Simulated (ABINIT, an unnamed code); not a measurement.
# Sn (I4_1/amd): phonons and their coupling to the electrons, part 2 of 2

Aim: phonons of metallic Sn (I4_1/amd) and how strongly they couple to the electrons.

ABINIT 10.8.3; DFT PBE, scalar-relativistic, plane waves, PseudoDojo norm-conserving pseudopotentials.

So far, electron-phonon coupling constant: step 10 (electron-phonon sums) 1.14; step 11 (integration Gaussian, broadening 0.005 Ha) 0.976. Also logarithmic mean frequency weighted by the coupling (K): step 10 80.2; step 11 76.5. The relaxed cell has a = 5.977, c = 3.190 Å (conventional setting).

### Step 12. Electron-phonon sums (continued)

Couplings of single modes at the solved wavevectors; frequencies and widths converted from Hartree. Mode couplings:

```tsv
q (fractions)	mode	frequency (cm⁻¹)	lambda	linewidth (GHz)
0 0 0	4	40.5	0.743	14.23
0 0 0	5	116.4	0.1545	24.5
0 0 0	6	116.4	0.1545	24.5
0.5 0 0	1	32	0.2233	2.67
0.5 0 0	2	68.5	0.1821	9.99
0.5 0 0	3	71.3	0.1525	9.08
0.5 0 0	4	103.2	0.127	15.81
0.5 0 0	5	111.1	0.084	12.13
0.5 0 0	6	115.8	0.0781	12.24
0.5 0.5 0	1	27.9	0.1971	1.79
0.5 0.5 0	2	27.9	0.1971	1.79
0.5 0.5 0	3	94.7	0.0453	4.76
0.5 0.5 0	4	94.7	0.0453	4.76
0.5 0.5 0	5	98.9	0.0982	11.24
0.5 0.5 0	6	98.9	0.0982	11.24
0.5 0.5 0.5	1	20.3	0.2808	1.36
0.5 0.5 0.5	2	20.3	0.2808	1.36
0.5 0.5 0.5	3	38.4	0.2717	4.7
0.5 0.5 0.5	4	38.4	0.2717	4.7
0.5 0.5 0.5	5	128	0.1679	32.19
0.5 0.5 0.5	6	128	0.1679	32.19
```

The run also writes an interpolated α²F; it is smeared by 3 meV, which distorts soft spectra, and is not used here.

λ sums to 0.91 on the q mesh, where the acoustic modes at Γ count as zero, against 1.1 by tetrahedra; the strongest single coupling, 0.74, is that of mode 4 at q = (0 0 0).

### Step 13. The ways of summing compared

On a dense enough mesh, tetrahedra and narrow Gaussians give the same coupling.

λ by way of summing:

```tsv
Fermi-surface sums	lambda (q mesh)	ω_log (K)
tetrahedra	1.142	80.2
Gaussian 0.005 Ha	0.9756	76.5
Gaussian 0.01 Ha	0.9054	78.6
```

An estimate of Tc was made after this but is left out: it hangs exponentially on λ, which these sums or this cell don't settle.

On the q mesh λ spans 0.91 to 1.1, the two Gaussian sums agreeing with each other and not with the tetrahedra, so it is not settled.

### Step 14. Cross-check with the unnamed code

The same cell goes through another code at the same cutoff. The files are of one family, but the unnamed code's library holds files of its own making for some heavy elements, so those for Sn may differ.

This step: DFT PBE, scalar-relativistic, plane waves, norm-conserving pseudopotentials of its library (PseudoDojo's, some remade) (unnamed code).

input.yaml reads:

```yaml
crystal:
  lattice:
    - [-2.9885498107, 2.9885498107, 1.5951801335]
    - [2.9885498107, -2.9885498107, 1.5951801335]
    - [2.9885498107, 2.9885498107, -1.5951801335]
  atoms:
    - { symbol: Sn, position: [0.75, 0.25, 0.5] }
    - { symbol: Sn, position: [0.0, 0.0, 0.0] }
kpoints:
  mp_grid: { grid: [10, 10, 10] }
hamiltonian:
  xc: pbe
  pseudopotentials: { kind: nc, accuracy: standard }
scf:
  occupations: { method: gaussian, width: 0.27211 }
output:
  eigenvalues: true
basis:
  ecutwfc: 870.764
phonons:
  method: dfpt
  qmesh: [2, 2, 2]
  temperatures: { t_max: 1000, t_step: 50 }
  qpath:
    path:
      - [[0.0, 0.0, 0.0], [0.0, 0.0, 0.5], [-0.5, 0.5, 0.5], [0.0, 0.0, 0.0], [0.32122599, 0.32122599, -0.32122599]]
      - [[-0.32122599, 0.67877401, 0.32122599], [-0.5, 0.5, 0.5]]
      - [[0.0, 0.0, 0.5], [0.25, 0.25, 0.25], [0.0, 0.5, 0.0], [0.0, 0.0, 0.0]]
    npoints: 10
  electrical_resistivity: { temperatures: [77, 300], mesh: [20, 20, 20] }
```

Command:

```bash
dft run input.yaml --threads 16 --pin off --max-ram 32768MiB --backend cpu --events-out ev --progress --plain --runs-dir out
```

Elapsed: 2.2 min, on 16 threads of Arm Neoverse V2, shared host; peak memory 2.6 GiB; 33 min of CPU time.

Numbers from this step:

| Item | Value |
| --- | --- |
| sum-rule residual before enforcement | 4.42e-5 eV/Å² |
| mean frequency | 76 cm⁻¹ |
| Debye temperature (second moment) | 154 K |
| logarithmic mean frequency | 67.2 cm⁻¹ |
| electron-phonon coupling constant | 1.027 |
| logarithmic mean frequency weighted by the coupling | 64.1 K |
| highest optical zone-centre mode (no LO-TO term) | 115.9 cm⁻¹ |
| lowest optical zone-centre mode | 40.32 cm⁻¹ |
| lowest mode on the q mesh (acoustic ones at the zone centre apart) | 20.47 cm⁻¹ |
| zero-point energy per atom | 14.14 meV |
| vibrational entropy at 300 K | 53.36 J/(mol atoms K) |

Table of alpha^2 F by phonon energy; read off at these points:

```tsv
phonon energy (meV)	alpha^2 F
0.50	0.0156
1.00	0.0258
1.50	0.0338
2.00	0.0627
2.50	0.0948
3.00	0.142
3.50	0.242
4.00	0.282
4.50	0.200
5.00	0.203
5.50	0.198
6.00	0.200
6.50	0.209
7.00	0.220
7.50	0.233
8.00	0.243
8.50	0.194
9.00	0.209
9.50	0.257
10.00	0.314
10.15	0.330
10.50	0.261
11.00	0.262
11.50	0.270
12.00	0.359
12.31	0.406
12.50	0.341
13.00	0.302
13.30	0.601
13.50	0.511
14.00	0.548
14.50	0.924
15.00	0.264
15.50	0.157
```

### Step 15. Side by side: ABINIT PseudoDojo and the unnamed code, library NC

Numbers from this step:

```
root-mean-square difference             : 0.4 cm⁻¹
largest difference                      : 0.73 cm⁻¹
root-mean-square difference on the path : 0.4 cm⁻¹
largest difference on the path          : 0.8 cm⁻¹
```

The 12 of 21 modes that differ most. Frequencies side by side:

```tsv
q (reciprocal lattice)	mode	ABINIT PseudoDojo (cm⁻¹)	unnamed code, library NC (cm⁻¹)
0 0 0	5	116.4	115.9
0 0 0	6	116.4	115.9
0.5 0 0	2	68.47	68.21
0.5 0 0	4	103.1	102.6
0.5 0 0	5	111.1	110.4
0.5 0 0	6	115.8	115.3
0.5 0.5 0	3	94.74	94.33
0.5 0.5 0	4	94.74	94.33
0.5 0.5 0	5	98.89	98.51
0.5 0.5 0	6	98.89	98.51
0.5 0.5 0.5	5	128	127.3
0.5 0.5 0.5	6	128	127.3
```

The two runs side by side. Further quantities:

```tsv
quantity	ABINIT PseudoDojo	unnamed code, library NC
λ	1.142	1.027
ω_log (K)	80.2	64.1
```

The interpolated bands of the two lie on top of each other.

At the solved wavevectors the largest difference (acoustic modes at Γ apart) is 0.6 % of the highest mode; λ differs by 11 %.

### Step 16. What came out

* space group after relaxation: I4_1/amd
* volume per atom: 28.5 Å³
* highest optical zone-centre mode (no LO-TO term): 116.4 cm⁻¹
* lowest optical zone-centre mode: 40.4 cm⁻¹
* q mesh: 2×2×2
* lowest mode on the q mesh (acoustic ones at the zone centre apart): 20.3 cm⁻¹
* zero-point energy per atom: 14.2 meV
* heat capacity at 300 K: 24.6 J/(mol atoms K)
* vibrational entropy at 300 K: 53.3 J/(mol atoms K)
* electron-phonon coupling constant: 1.14
* logarithmic mean frequency weighted by the coupling: 80.2 K
* density of states at the Fermi level: 1.00 states/eV/cell
* imaginary modes on the q mesh: none
* largest difference from the unnamed code, library NC: 0.73 cm⁻¹

What this shows: These meshes don't fix the electron-phonon coupling of Sn (I4_1/amd): λ on the q mesh runs from 0.91 to 1.1 with the way of summing. Sn (I4_1/amd) is dynamically stable on the 2×2×2 mesh; its spectrum reaches 128 cm⁻¹. At the PBE level the optical modes of Sn (I4_1/amd) at the zone centre run from 40 to 116 cm⁻¹. The base run prints -1.3 GPa, mostly the error of a finite basis; the relaxation, with a smoothed and higher cutoff, had brought the cell to rest. λ is 1.1 by tetrahedra on the dense mesh and 1.0 by the unnamed code's sums without a broadening; neither is converged in the meshes. ABINIT PseudoDojo and the unnamed code, library NC agree to 0.73 cm⁻¹ (0.6 % of the highest mode compared) on all solved modes but the acoustic ones at Γ. These are harmonic frequencies at zero temperature: anharmonic shifts and linewidths and thermal expansion are left out. In a metal the frequencies hang on the k mesh and the smearing, most of all near Kohn anomalies. The unnamed code warns that the cutoff lies 11 % under the one recommended for these files; agreement at one cutoff is not convergence. The total energies of the two programs lie far apart, so at least one potential file in the unnamed code's library differs from the published one read by the first program. The structure comes from a database and need not be the phase that is stable at ambient conditions.

[Host names and launcher messages were left out of these logs when they were recorded.]

[Logs are printed without paths, hosts, clocks, repeated set-up lines and the standing remarks that a program may print on its own settings, such as how far it seeks lower states.]

[Hosts, paths, dates, database ids (printed as entryN), source tags and the programs' standing remarks are cut or masked in the printed files.]
